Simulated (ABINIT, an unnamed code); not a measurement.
**Rb2Te (Fm-3m): G0W0 on several meshes in ABINIT**

How does the mesh move the gap of Rb2Te (Fm-3m)?

Calculated with ABINIT 10.8.3; LDA and many-body steps on it, plane waves.

Most raw output is cut from this account.

### 1. Starting point

The structure is cubic, space group Fm-3m (No. 225). The conventional cell has a = 8.562 Å, b = 8.562 Å, c = 8.562 Å, α = 90.00°, β = 90.00°, γ = 90.00°. Nearest to Rb lie 4 Te at 3.71 Å. Nearest to Te lie 8 Rb at 3.71 Å. Farther neighbours and most contacts between anions are not listed.

The cell and positions are those that the Materials Project relaxed with its own functionals (PBE, PBE+U or r2SCAN), kept fixed. Spin-orbit coupling is left out unless a step names it.

### 2. Empty states on the mesh, 2×2×2 mesh, 413 bands

This step: ABINIT 10.8.3; DFT, LDA, plane waves, norm-conserving pseudopotentials.

The sums over transitions need many empty states on a uniform mesh; this step solves for them.

File run.abi:

```
acell 3*1.0 Angstrom
rprim 
  -0.000000000000 4.281104429000 4.281104429000
  4.281104429000 -0.000000000000 4.281104429000
  4.281104429000 4.281104429000 -0.000000000000
ntypat 2
znucl 37 52
natom 3
typat 1 1 2
xred 
  0.250000000000 0.250000000000 0.250000000000
  0.750000000000 0.750000000000 0.750000000000
  0.000000000000 0.000000000000 0.000000000000
pp_dirpath "pseudos"
pseudos "Rb.upf, Te.upf"
ecut 39
ngkpt 2 2 2
nshiftk 1
shiftk 0 0 0
kptopt 1
chksymbreak 0
iscf -2
irdden 1
istwfk *1
nband 413
nbdbuf 36
tolwfr 1e-09
nstep 60
prtvol 0
indata_prefix "in"
outdata_prefix "out"
tmpdata_prefix "tmp"
```

Started as:

```console
$ OMP_NUM_THREADS=1 mpirun -n 3 abinit run.abi > log
```

Wall time 7.1 min (3 MPI ranks of Intel Xeon 6975P-C (Granite Rapids), shared host); peak memory 0.64 GiB.

This step gave:

* gap: 1.648 eV
* k of the valence top: 0.5, 0.5, 0
* k of the conduction bottom: 0, 0, 0
* least direct gap: 1.851 eV
* k points computed: 3
* lowest point of the top converged band, above the valence top: 94.7590 eV

On this mesh the gap is 1.648 eV.

The density comes from a self-consistent run that is not shown.

### 3. Screening, 2×2×2 mesh, 166 bands, screening to 114.3 eV

The RPA dielectric matrix is built and inverted for each q.

This step: RPA screening on LDA, plane waves, norm-conserving pseudopotentials.

run.abi, as its differences from that of step 2:

```diff
@@ -21,10 +21,11 @@
 chksymbreak 0
-iscf -2
-irdden 1
 istwfk *1
-nband 413
-nbdbuf 36
-tolwfr 1e-09
-nstep 60
-prtvol 0
+occopt 1
+irdwfk 1
+optdriver 3
+nband 166
+ecuteps 4.2
+inclvkb 2
+awtr 1
+symchi 1
 indata_prefix "in"
```

Started as:

```console
$ OMP_NUM_THREADS=1 mpirun -n 4 abinit run.abi > log
```

Elapsed: 28 s, on 4 MPI ranks; peak memory 1.8 GiB; 1.9 min of CPU time.

Numbers from this step:

- ε∞ with local fields, on this mesh, along the program's q direction: 4.568
- the same without local fields: 5.720
- plasma frequency: 19.21 eV
- plane waves in the screening matrix: 411

Local fields lower ε∞ by 20 %. On a Γ-centred mesh this coarse the value itself is usually too large, while a short band sum pulls it down.

### 4. 2×2×2

The self-energy is evaluated for the states that the input lists, and the levels follow from it, in one-shot runs by the linearised quasiparticle equation.

This step: G0W0 on LDA, plane waves, norm-conserving pseudopotentials.

run.abi, as its differences from that of step 3:

```diff
@@ -24,8 +24,17 @@
 irdwfk 1
-optdriver 3
+optdriver 4
 nband 166
+gwcalctyp 0
+ecutsigx 39
+symsigma 1
+nkptgw 2
+kptgw 
+  0.5000000000 0.5000000000 0.0000000000
+  0.0000000000 0.0000000000 0.0000000000
+bdgw 
+  20 23
+  19 24
 ecuteps 4.2
-inclvkb 2
-awtr 1
-symchi 1
+irdscr 1
+ppmodel 1
 indata_prefix "in"
```

The job ended after 14 s (4 MPI ranks; peak memory 1.7 GiB; 56 s of CPU time).

This step gave:

```
G0W0 gap on the points computed              : 2.915 eV
starting gap on the mesh                     : 1.648 eV
k of the valence top                         : 0.5, 0.5, 0
k of the conduction bottom                   : 0, 0, 0
Z at the valence top                         : 0.79
Z at the conduction bottom                   : 0.832
least direct G0W0 gap on the computed points : 3.118 eV
```

The gap on the mesh goes from 1.65 eV to 2.92 eV, a correction of +1.27 eV.

### 5. Empty states on the mesh, 4×4×4 mesh, 182 bands

This step: DFT, LDA, plane waves, norm-conserving pseudopotentials.

run.abi, as its differences from that of step 4:

```diff
@@ -16,3 +16,3 @@
 ecut 39
-ngkpt 2 2 2
+ngkpt 4 4 4
 nshiftk 1
@@ -21,20 +21,10 @@
 chksymbreak 0
+iscf -2
+irdden 1
 istwfk *1
-occopt 1
-irdwfk 1
-optdriver 4
-nband 166
-gwcalctyp 0
-ecutsigx 39
-symsigma 1
-nkptgw 2
-kptgw 
-  0.5000000000 0.5000000000 0.0000000000
-  0.0000000000 0.0000000000 0.0000000000
-bdgw 
-  20 23
-  19 24
-ecuteps 4.2
-irdscr 1
-ppmodel 1
+nband 182
+nbdbuf 16
+tolwfr 1e-09
+nstep 60
+prtvol 0
 indata_prefix "in"
```

Run time: 3.4 min. Hardware: 4 MPI ranks; peak memory 0.72 GiB.

Numbers from this step:

* gap: 1.648 eV
* k of the valence top: 0.5, 0.5, 0
* k of the conduction bottom: 0, 0, 0
* least direct gap: 1.851 eV
* k points computed: 8
* lowest point of the top converged band, above the valence top: 50.5547 eV

On this mesh the gap is 1.648 eV.

### 6. Screening, 4×4×4 mesh, 166 bands, screening to 114.3 eV

This step: RPA screening on LDA, plane waves, norm-conserving pseudopotentials.

run.abi, as its differences from that of step 5:

```diff
@@ -21,10 +21,11 @@
 chksymbreak 0
-iscf -2
-irdden 1
 istwfk *1
-nband 182
-nbdbuf 16
-tolwfr 1e-09
-nstep 60
-prtvol 0
+occopt 1
+irdwfk 1
+optdriver 3
+nband 166
+ecuteps 4.2
+inclvkb 2
+awtr 1
+symchi 1
 indata_prefix "in"
```

It took 3.8 min on 4 MPI ranks; peak memory 3.7 GiB; 15 min of CPU time.

Numbers from this step:

```yaml
eps_infinity_with_local_fields_on_this_mesh_along_the_program_s_q_direction: 3.353
the_same_without_local_fields: 4.313
plasma_frequency: 19.21 eV
plane_waves_in_the_screening_matrix: 411
```

### 7. 4×4×4

This step: G0W0 on LDA, plane waves, norm-conserving pseudopotentials.

run.abi, as its differences from that of step 6:

```diff
@@ -24,8 +24,17 @@
 irdwfk 1
-optdriver 3
+optdriver 4
 nband 166
+gwcalctyp 0
+ecutsigx 39
+symsigma 1
+nkptgw 2
+kptgw 
+  0.5000000000 0.5000000000 0.0000000000
+  0.0000000000 0.0000000000 0.0000000000
+bdgw 
+  20 23
+  19 24
 ecuteps 4.2
-inclvkb 2
-awtr 1
-symchi 1
+irdscr 1
+ppmodel 1
 indata_prefix "in"
```

Elapsed: 36 s, on 4 MPI ranks; peak memory 3.3 GiB; 2.4 min of CPU time.

Numbers from this step:

* G0W0 gap on the points computed: 3.049 eV
* starting gap on the mesh: 1.648 eV
* k of the valence top: 0.5, 0.5, 0
* k of the conduction bottom: 0, 0, 0
* Z at the valence top: 0.788
* Z at the conduction bottom: 0.835
* least direct G0W0 gap on the computed points: 3.242 eV

Against G0W0 in ABINIT (2×2×2 mesh, 166 bands, screening to 114.3 eV, Godby-Needs plasmon pole), the gap moves by +0.134 eV.

### 8. The runs together

Times are wall times on 4 MPI ranks of Intel Xeon 6975P-C (Granite Rapids), shared host, good to a factor of about two. A run's time includes the screening step that it read.

```tsv
run	mesh	bands	screening cutoff (eV)	DFT gap (eV)	gap on the mesh (eV)	direct (eV)	ε∞ used	time
2×2×2	2×2×2	166	114.3	1.648	2.915	3.118	4.57	42 s
4×4×4	4×4×4	166	114.3	1.648	3.049	3.242	3.35	4.4 min
```

### 9. Outcome

```json
{"2×2×2": "2.915 eV", "4×4×4": "3.049 eV", "known limits": "not at the basis limit; no spin-orbit coupling; coarse k mesh"}
```

What this shows: 4×4×4: +0.134 eV against 2×2×2. Bands and cutoff are finite, so the gap is not at the basis limit. The miss can reach some tenths of an eV and take either sign; the mesh is an error of its own. In the G0W0 runs levels were corrected at 2 k points alone, so a gap called «on the mesh» is the least over those, and an edge elsewhere would be missed. The 2×2×2 mesh is coarse for this cell, which bears on the long-range parts of exchange and screening. The many-body steps are scalar-relativistic: spin-orbit coupling is not in them.

[Paths, hosts, dates, memory and timing lines, banners, echoed tables and standing remarks are left out of the program output.]

[Logs are printed without paths, hosts, clocks, repeated set-up lines and the standing remarks that a program may print on its own settings, such as how far it seeks lower states.]

[Runs of the session that timed out or met a known fault of the program may be left out.]

[Hosts, paths, dates, database ids (printed as entryN), source tags and the programs' standing remarks are cut or masked in the printed files.]

[G0W0 gaps are taken among the corrected bands and points alone; a level outside them can change the order at an edge.]

[Where the unnamed code stands beside ABINIT at settings called matched, ABINIT's density can come from a denser mesh and the files from another edition; pairs whose starting gaps differed by over 0.03 eV were left out, so agreement reads better than it is.]
